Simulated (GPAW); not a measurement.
## PbF2 (Fluorocronite): what the settings do to the optical spectrum

How far do the settings move the optical read-outs of PbF2 (Fluorocronite)? The cell comes from an older database entry, whose edges can differ from later determinations, mostly by under a per cent.

Calculated with GPAW 26.7.0; DFT, PBE, plane-wave PAW (GPAW data sets), scalar-relativistic, RPA, optical limit.

The database entry behind the starting cell differs from later determinations by our own check (0.1 to 0.3 % short, probably kX units), so it need not match the best structure at ambient conditions.

### Step 1. The structure

It takes space group Fm-3m (No. 225, cubic). Conventional cell: a = 5.927 Å, b = 5.927 Å, c = 5.927 Å, α = 90.00°, β = 90.00°, γ = 90.00°. Nearest to Pb lie 8 F at 2.57 Å. F has 4 Pb at 2.57 Å nearest. Farther neighbours and most contacts between anions are not listed.

Coordinates:

```
Pb F
1.0
     0.00000    2.96366    2.96366
     2.96366    0.00000    2.96366
     2.96366    2.96366    0.00000
Pb F
1 2
Direct
  0.00000 0.00000 0.00000
  0.75000 0.75000 0.75000
  0.25000 0.25000 0.25000
```

### Step 2. Bands for the response

The response needs many more empty bands than the density does.

This step: DFT, PBE, plane-wave PAW (GPAW data sets), scalar-relativistic, bands at fixed density (GPAW 26.7.0).

File nscf.py:

```python
from ase.dft.bandgap import bandgap
from gpaw import GPAW, FermiDirac

calc = GPAW('gs.gpw').fixed_density(kpts={'size': (9, 9, 9), 'gamma': True}, nbands=59, convergence={'bands': 53},
                                    occupations=FermiDirac(0.001), txt='nscf.txt')
print('gap (eV)', bandgap(calc, output=None)[0])
print('direct gap (eV)', bandgap(calc, direct=True, output=None)[0])
print('top band over the Fermi level (eV)', min(calc.get_eigenvalues(kpt=k)[52] for k in range(len(calc.get_ibz_k_points()))) - calc.get_fermi_level())
calc.write('full.gpw', mode='all')
```

Run with:

```bash
OMP_NUM_THREADS=1 python nscf.py
```

Numbers of over 12 decimals in the logs are rounded to 6 here.

The program printed:

```text
Diagonalizing LCAO Hamiltonian
Converting LCAO to pw mode
convergence criteria:
- Maximum integral of absolute [eigenst]ate change: 4e-08 eV^2 / valence electron
maximum number of iterations: 150

SCF iterations
|iter     |      energy | eigst |  dens |
|iter:   1||             | +3.70 |       |
|iter:   2||             | +2.47 |       |
|iter:   3||             | +1.42 |       |
[...]
|iter:  12||             | -6.76 |       |
|iter:  13||             | -7.25 |       |
|iter:  14||             | -7.67c|       |
SCF steps: 14
  __  _  _
 | _ |_)|_||  |
 |__||  | ||/\| - 26.7.0

Versions:
  Python: 3.12.14
  ASE:    3.29.0
  Numpy:  2.5.5
  Scipy:  1.18.1
  Libxc:  7.0.0

Input parameters:
  mode=PW(ecut=500.0),
  convergence={'bands': 53},
  gpts=array([24, 24, 24]),
  kpts=MonkhorstPack(size=(9, 9, 9), gamma=True),
  maxiter=150,
  nbands=59,
  occupations=Occupations(name='fermi-dirac', width=0.001, fixmagmom=False),
  parallel={},
  xc=XC(name='PBE')

--- standard output ---
gap (eV) 4.381144
direct gap (eV) 4.558854
top band over the Fermi level (eV) 42.491434
```

Wall time 90 s (1 thread of Arm Neoverse V1, shared host); peak memory 0.21 GiB.

Read-outs, printed or worked out from the files:

| Item | Value |
| --- | --- |
| gap on the k-mesh | 4.381 eV |
| direct gap on the mesh | 4.559 eV |

### Step 3. Dielectric function, RPA

Local fields let the induced charge screen the field inside the cell, which as a rule lowers ε, most along directions where the density is uneven.

This step: DFT, PBE, plane-wave PAW (GPAW data sets), scalar-relativistic, RPA, optical limit (GPAW 26.7.0).

File df.py:

```python
from gpaw.response.df import DielectricFunction

df = DielectricFunction('full.gpw', frequencies={'type': 'nonlinear', 'domega0': 0.03, 'omega2': 8},
                        ecut=50,
                        eta=0.15,
                        nbands=53,
                        txt='df.txt')
for direction in ['x']:
    df.get_dielectric_function(xc='RPA', direction=direction, filename=f'df_{direction}.csv')
```

Run with:

```bash
OMP_NUM_THREADS=1 python df.py
```

The program printed:

```text
Using integrator: PointIntegrator
NonLinearFrequencyDescriptor(from 0.000 to 68.379 eV, 503 points)
Nonperiodic BCs:  [False False False]
Using integrator: PointIntegrator
NonLinearFrequencyDescriptor(from 0.000 to 68.379 eV, 503 points)
Nonperiodic BCs:  [False False False]

Calculating chi0 body with:
    Ground state adapter containing:
    Number of spins: 1
    Number of kpoints: 729
    Number of irreducible kpoints: 35
    Number of completely occupied states: 14
    Number of partially occupied states: 14

    Linear response parametrization:
    q_c: [0.0, 0.0, 0.0]
[...]
Calculating chi0 optical extensions with:
    Ground state adapter containing:
    Number of spins: 1
    Number of kpoints: 729
    Number of irreducible kpoints: 35
    Number of completely occupied states: 14
    Number of partially occupied states: 14

    Linear response parametrization:
    Number of frequency points: 503
    Planewave cutoff: 50.0
    Number of bands: 53
    Number of planewaves: 51
    Broadening (eta): 0.15
Integrating chi0 head and wings.

Symmetries of q_c:
    Direct symmetries (Uq -> q): 48
    Indirect symmetries (TUq -> q): 0
In total 48 allowed symmetries.

35 groups of equivalent kpoints. 95.198903% reduction.

Integral kind: spectral function wings
```

It took 16 s on 1 thread; peak memory 0.29 GiB.

Read-outs, printed or worked out from the files:

| Item | Value |
| --- | --- |
| electronic dielectric constant ε∞, mean over x, y and z (by symmetry where fewer were run) | 3.186 |
| main peak of Im epsilon, first axis | 8.027 eV |

Values under the direct gap are tails of Lorentzian lines. Table of Im ε, E ∥ x by photon energy; read off at these points:

photon energy (eV), Im ε, E ∥ x and a bar:
```
    0.000       0.00 
    0.250       0.00 
    0.500       0.01 
    0.750       0.01 
    1.000       0.01 
    1.250       0.01 
    1.500       0.02 
    1.750       0.02 
    2.000       0.03 
    2.250       0.03 
    2.500       0.04 
    2.750       0.05 
    3.000       0.06 
    3.250       0.07 
    3.500       0.08 
    3.750       0.11 #
    4.000       0.15 #
    4.250       0.22 #
    4.500       0.41 ##
    4.750       0.79 ####
    5.000       1.37 #######
    5.250       2.89 ################
    5.500       3.46 ###################
    5.665       3.70 ####################
    5.750       3.46 ###################
    6.000       2.24 ############
    6.250       3.01 ################
    6.334       3.17 #################
    6.500       2.61 ##############
    6.750       3.72 ####################
    6.930       4.36 ########################
    7.000       4.25 #######################
    7.250       3.78 ####################
    7.500       3.40 ##################
    7.750       3.88 #####################
    8.000       5.54 ##############################
    8.250       4.14 ######################
    8.500       2.66 ##############
    8.750       2.01 ###########
    9.000       1.99 ###########
    9.250       2.80 ###############
    9.500       3.60 ###################
    9.750       2.73 ###############
   10.000       1.86 ##########
   10.250       1.71 #########
   10.500       1.42 ########
   10.750       1.18 ######
   11.000       1.27 #######
   11.250       1.18 ######
   11.500       0.87 #####
   11.750       0.71 ####
   12.000       0.67 ####
   12.250       0.50 ###
   12.500       0.55 ###
   12.750       0.67 ####
   13.000       0.76 ####
   13.250       0.84 #####
   13.500       0.80 ####
   13.750       0.74 ####
```

### Step 4. Scissors of 0.4 eV

The gap is opened by hand; the transitions move up and the static response falls.

Changes to df.py since step 3:

```diff
@@ -6,2 +6,3 @@
                         nbands=53,
+                        eshift=0.4,
                         txt='df.txt')
```

Run with:

```bash
OMP_NUM_THREADS=1 python df.py
```

The program printed:

```text
Using integrator: PointIntegrator
NonLinearFrequencyDescriptor(from 0.000 to 68.379 eV, 503 points)
Nonperiodic BCs:  [False False False]
Using integrator: PointIntegrator
NonLinearFrequencyDescriptor(from 0.000 to 68.379 eV, 503 points)
Nonperiodic BCs:  [False False False]

Calculating chi0 body with:
    Ground state adapter containing:
    Number of spins: 1
    Number of kpoints: 729
    Number of irreducible kpoints: 35
    Number of completely occupied states: 14
    Number of partially occupied states: 14

    Linear response parametrization:
    q_c: [0.0, 0.0, 0.0]
[...]
Calculating chi0 optical extensions with:
    Ground state adapter containing:
    Number of spins: 1
    Number of kpoints: 729
    Number of irreducible kpoints: 35
    Number of completely occupied states: 14
    Number of partially occupied states: 14

    Linear response parametrization:
    Number of frequency points: 503
    Planewave cutoff: 50.0
    Number of bands: 53
    Number of planewaves: 51
    Broadening (eta): 0.15
Integrating chi0 head and wings.

Symmetries of q_c:
    Direct symmetries (Uq -> q): 48
    Indirect symmetries (TUq -> q): 0
In total 48 allowed symmetries.

35 groups of equivalent kpoints. 95.198903% reduction.

Integral kind: spectral function wings
```

Run time: 16 s. Hardware: 1 thread; peak memory 0.29 GiB.

Numbers from this step:

| Property | Result |
| --- | --- |
| electronic dielectric constant ε∞, mean over x, y and z (by symmetry where fewer were run) | 3.091 |
| main peak of Im epsilon, first axis | 8.427 eV |

The Im ε has structure finer than the step of the table below, so its rows give means over 0.5 eV, whole bins alone (the curve runs from 0 to 14.0 eV). Peaks (eV: height): base run 5.66: 3.70, 6.93: 4.36, 8.03: 5.62, 9.48: 3.63; scissors of 0.4 eV 6.07: 3.71, 7.32: 4.37, 8.45: 5.62, 9.89: 3.63.

The runs together. Table of Im ε by photon energy; means over each step:

| photon energy (eV) | base run | scissors of 0.4 eV |
| --- | --- | --- |
| 0.5 | 0.00552 | 0.00464 |
| 1.0 | 0.0115 | 0.00957 |
| 1.5 | 0.0183 | 0.0152 |
| 2.0 | 0.0269 | 0.0219 |
| 2.5 | 0.0384 | 0.0307 |
| 3.0 | 0.0556 | 0.0428 |
| 3.5 | 0.0850 | 0.0616 |
| 4.0 | 0.150 | 0.0950 |
| 4.5 | 0.445 | 0.177 |
| 5.0 | 1.56 | 0.582 |
| 5.5 | 3.48 | 2.02 |
| 6.0 | 2.64 | 3.48 |
| 6.5 | 2.98 | 2.64 |
| 7.0 | 4.10 | 3.16 |
| 7.5 | 3.50 | 4.04 |
| 8.0 | 4.92 | 3.62 |
| 8.5 | 2.79 | 4.84 |
| 9.0 | 2.14 | 2.44 |
| 9.5 | 3.30 | 2.36 |
| 10.0 | 1.99 | 3.19 |
| 10.5 | 1.44 | 1.84 |
| 11.0 | 1.24 | 1.34 |
| 11.5 | 0.901 | 1.22 |
| 12.0 | 0.636 | 0.820 |
| 12.5 | 0.557 | 0.599 |
| 13.0 | 0.760 | 0.598 |
| 13.5 | 0.789 | 0.794 |

ε∞ goes from 3.19 to 3.09 and the main peak goes from 8.03 to 8.43 eV, at about the same cost with the bands' step included (this step alone took 16 s, against 16 s).

### Step 5. Scissors of 0.8 eV

A scissors shift moves all empty bands up rigidly, as a cheap stand-in for the quasiparticle correction.

Changes to df.py since step 4:

```diff
@@ -6,3 +6,3 @@
                         nbands=53,
-                        eshift=0.4,
+                        eshift=0.8,
                         txt='df.txt')
```

Run with:

```bash
OMP_NUM_THREADS=1 python df.py
```

The program printed:

```text
Using integrator: PointIntegrator
NonLinearFrequencyDescriptor(from 0.000 to 68.379 eV, 503 points)
Nonperiodic BCs:  [False False False]
Using integrator: PointIntegrator
NonLinearFrequencyDescriptor(from 0.000 to 68.379 eV, 503 points)
Nonperiodic BCs:  [False False False]

Calculating chi0 body with:
    Ground state adapter containing:
    Number of spins: 1
    Number of kpoints: 729
    Number of irreducible kpoints: 35
    Number of completely occupied states: 14
    Number of partially occupied states: 14

    Linear response parametrization:
    q_c: [0.0, 0.0, 0.0]
[...]
Calculating chi0 optical extensions with:
    Ground state adapter containing:
    Number of spins: 1
    Number of kpoints: 729
    Number of irreducible kpoints: 35
    Number of completely occupied states: 14
    Number of partially occupied states: 14

    Linear response parametrization:
    Number of frequency points: 503
    Planewave cutoff: 50.0
    Number of bands: 53
    Number of planewaves: 51
    Broadening (eta): 0.15
Integrating chi0 head and wings.

Symmetries of q_c:
    Direct symmetries (Uq -> q): 48
    Indirect symmetries (TUq -> q): 0
In total 48 allowed symmetries.

35 groups of equivalent kpoints. 95.198903% reduction.

Integral kind: spectral function wings
```

Wall time 16 s (1 thread); peak memory 0.29 GiB.

This step gave:

- electronic dielectric constant ε∞, mean over x, y and z (by symmetry where fewer were run): 3.005
- main peak of Im epsilon, first axis: 8.828 eV

The Im ε has structure finer than the step of the table below, so its rows give means over 0.5 eV, whole bins alone (the curve runs from 0 to 14.0 eV). Peaks (eV: height): base run 5.66: 3.70, 6.93: 4.36, 8.03: 5.62, 9.48: 3.63; scissors of 0.8 eV 6.44: 3.70, 7.73: 4.37, 8.83: 5.66, 10.24: 3.64.

The runs together. Im ε against photon energy; means over each step:

| photon energy (eV) | base run | scissors of 0.8 eV |
| --- | --- | --- |
| 0.5 | 0.00552 | 0.00394 |
| 1.0 | 0.0115 | 0.00810 |
| 1.5 | 0.0183 | 0.0127 |
| 2.0 | 0.0269 | 0.0182 |
| 2.5 | 0.0384 | 0.0251 |
| 3.0 | 0.0556 | 0.0341 |
| 3.5 | 0.0850 | 0.0471 |
| 4.0 | 0.150 | 0.0677 |
| 4.5 | 0.445 | 0.106 |
| 5.0 | 1.56 | 0.215 |
| 5.5 | 3.48 | 0.751 |
| 6.0 | 2.64 | 2.50 |
| 6.5 | 2.98 | 3.30 |
| 7.0 | 4.10 | 2.72 |
| 7.5 | 3.50 | 3.44 |
| 8.0 | 4.92 | 3.88 |
| 8.5 | 2.79 | 3.93 |
| 9.0 | 2.14 | 4.48 |
| 9.5 | 3.30 | 2.21 |
| 10.0 | 1.99 | 2.68 |
| 10.5 | 1.44 | 2.92 |
| 11.0 | 1.24 | 1.73 |
| 11.5 | 0.901 | 1.27 |
| 12.0 | 0.636 | 1.17 |
| 12.5 | 0.557 | 0.757 |
| 13.0 | 0.760 | 0.569 |
| 13.5 | 0.789 | 0.643 |

ε∞ goes from 3.19 to 3.01 and the main peak goes from 8.03 to 8.83 eV, at about the same cost with the bands' step included (this step alone took 16 s, against 16 s).

### Step 6. Scissors of 1.2 eV

Changes to df.py since step 5:

```diff
@@ -6,3 +6,3 @@
                         nbands=53,
-                        eshift=0.8,
+                        eshift=1.2,
                         txt='df.txt')
```

Run with:

```bash
OMP_NUM_THREADS=1 python df.py
```

The program printed:

```text
Using integrator: PointIntegrator
NonLinearFrequencyDescriptor(from 0.000 to 68.379 eV, 503 points)
Nonperiodic BCs:  [False False False]
Using integrator: PointIntegrator
NonLinearFrequencyDescriptor(from 0.000 to 68.379 eV, 503 points)
Nonperiodic BCs:  [False False False]

Calculating chi0 body with:
    Ground state adapter containing:
    Number of spins: 1
    Number of kpoints: 729
    Number of irreducible kpoints: 35
    Number of completely occupied states: 14
    Number of partially occupied states: 14

    Linear response parametrization:
    q_c: [0.0, 0.0, 0.0]
[...]
Calculating chi0 optical extensions with:
    Ground state adapter containing:
    Number of spins: 1
    Number of kpoints: 729
    Number of irreducible kpoints: 35
    Number of completely occupied states: 14
    Number of partially occupied states: 14

    Linear response parametrization:
    Number of frequency points: 503
    Planewave cutoff: 50.0
    Number of bands: 53
    Number of planewaves: 51
    Broadening (eta): 0.15
Integrating chi0 head and wings.

Symmetries of q_c:
    Direct symmetries (Uq -> q): 48
    Indirect symmetries (TUq -> q): 0
In total 48 allowed symmetries.

35 groups of equivalent kpoints. 95.198903% reduction.

Integral kind: spectral function wings
```

Run time: 16 s. Hardware: 1 thread; peak memory 0.29 GiB.

This step gave:

```
electronic dielectric constant ε∞, mean over x, y and z (by symmetry where fewer were run) : 2.927
main peak of Im epsilon, first axis                                                        : 9.228 eV
```

The runs together. Table of Im ε by photon energy; read off at these points:

| photon energy (eV) | base run | scissors of 1.2 eV |
| --- | --- | --- |
| 0.000 | 0 | 0 |
| 0.250 | 0.00273 | 0.00168 |
| 0.500 | 0.00550 | 0.00338 |
| 0.750 | 0.00838 | 0.00511 |
| 1.000 | 0.0114 | 0.00692 |
| 1.250 | 0.0147 | 0.00881 |
| 1.500 | 0.0183 | 0.0108 |
| 1.750 | 0.0222 | 0.0130 |
| 2.000 | 0.0268 | 0.0153 |
| 2.250 | 0.0320 | 0.0179 |
| 2.500 | 0.0382 | 0.0208 |
| 2.750 | 0.0457 | 0.0240 |
| 3.000 | 0.0552 | 0.0278 |
| 3.250 | 0.0673 | 0.0321 |
| 3.500 | 0.0838 | 0.0373 |
| 3.750 | 0.108 | 0.0435 |
| 4.000 | 0.145 | 0.0511 |
| 4.250 | 0.216 | 0.0608 |
| 4.500 | 0.415 | 0.0736 |
| 4.750 | 0.790 | 0.0911 |
| 5.000 | 1.37 | 0.117 |
| 5.250 | 2.89 | 0.159 |
| 5.500 | 3.46 | 0.244 |
| 5.665 | 3.70 | 0.375 |
| 5.750 | 3.46 | 0.487 |
| 6.000 | 2.24 | 0.916 |
| 6.250 | 3.01 | 1.57 |
| 6.334 | 3.17 | 2.05 |
| 6.500 | 2.61 | 3.25 |
| 6.750 | 3.72 | 3.55 |
| 6.875 | 4.31 | 3.73 |
| 6.930 | 4.36 | 3.59 |
| 7.000 | 4.25 | 3.19 |
| 7.250 | 3.78 | 2.30 |
| 7.500 | 3.40 | 3.18 |
| 7.750 | 3.88 | 2.65 |
| 8.000 | 5.54 | 4.01 |
| 8.250 | 4.14 | 4.16 |
| 8.500 | 2.66 | 3.65 |
| 8.750 | 2.01 | 3.34 |
| 9.000 | 1.99 | 4.22 |
| 9.218 | 2.63 | 5.68 |
| 9.250 | 2.80 | 5.61 |
| 9.500 | 3.60 | 3.78 |
| 9.750 | 2.73 | 2.49 |
| 10.000 | 1.86 | 1.98 |
| 10.250 | 1.71 | 2.09 |
| 10.500 | 1.42 | 3.09 |
| 10.750 | 1.18 | 3.51 |
| 11.000 | 1.27 | 2.52 |
| 11.250 | 1.18 | 1.77 |
| 11.500 | 0.875 | 1.71 |
| 11.750 | 0.713 | 1.34 |
| 12.000 | 0.671 | 1.20 |
| 12.250 | 0.497 | 1.27 |
| 12.500 | 0.546 | 1.12 |
| 12.750 | 0.672 | 0.834 |
| 13.000 | 0.764 | 0.692 |
| 13.250 | 0.837 | 0.675 |
| 13.500 | 0.800 | 0.490 |
| 13.750 | 0.741 | 0.576 |

ε∞ goes from 3.19 to 2.93 and the main peak goes from 8.03 to 9.23 eV, at about the same cost with the bands' step included (this step alone took 16 s, against 16 s).

The most distinct maxima of the Im ε (base run) lie at 5.66, 6.93, 8.03 and 9.48 eV, the highest at 8.03 eV. 

### Step 7. Scissors of 1.6 eV

Changes to df.py since step 6:

```diff
@@ -6,3 +6,3 @@
                         nbands=53,
-                        eshift=1.2,
+                        eshift=1.6,
                         txt='df.txt')
```

Run with:

```bash
OMP_NUM_THREADS=1 python df.py
```

The program printed:

```text
Using integrator: PointIntegrator
NonLinearFrequencyDescriptor(from 0.000 to 68.379 eV, 503 points)
Nonperiodic BCs:  [False False False]
Using integrator: PointIntegrator
NonLinearFrequencyDescriptor(from 0.000 to 68.379 eV, 503 points)
Nonperiodic BCs:  [False False False]

Calculating chi0 body with:
    Ground state adapter containing:
    Number of spins: 1
    Number of kpoints: 729
    Number of irreducible kpoints: 35
    Number of completely occupied states: 14
    Number of partially occupied states: 14

    Linear response parametrization:
    q_c: [0.0, 0.0, 0.0]
[...]
Calculating chi0 optical extensions with:
    Ground state adapter containing:
    Number of spins: 1
    Number of kpoints: 729
    Number of irreducible kpoints: 35
    Number of completely occupied states: 14
    Number of partially occupied states: 14

    Linear response parametrization:
    Number of frequency points: 503
    Planewave cutoff: 50.0
    Number of bands: 53
    Number of planewaves: 51
    Broadening (eta): 0.15
Integrating chi0 head and wings.

Symmetries of q_c:
    Direct symmetries (Uq -> q): 48
    Indirect symmetries (TUq -> q): 0
In total 48 allowed symmetries.

35 groups of equivalent kpoints. 95.198903% reduction.

Integral kind: spectral function wings
```

Run time: 17 s. Hardware: 1 thread; peak memory 0.29 GiB.

Read-outs, printed or worked out from the files:

| Quantity | Value |
| --- | --- |
| electronic dielectric constant ε∞, mean over x, y and z (by symmetry where fewer were run) | 2.856 |
| main peak of Im epsilon, first axis | 9.628 eV |

[end of part 1 of 2]

[Machine, clock and banner lines and Python warnings are left out of the logs.]

[Logs are printed without paths, hosts, clocks, repeated set-up lines and the standing remarks that a program may print on its own settings, such as how far it seeks lower states.]

[Hosts, paths, dates, database ids (printed as entryN), source tags and the programs' standing remarks are cut or masked in the printed files.]
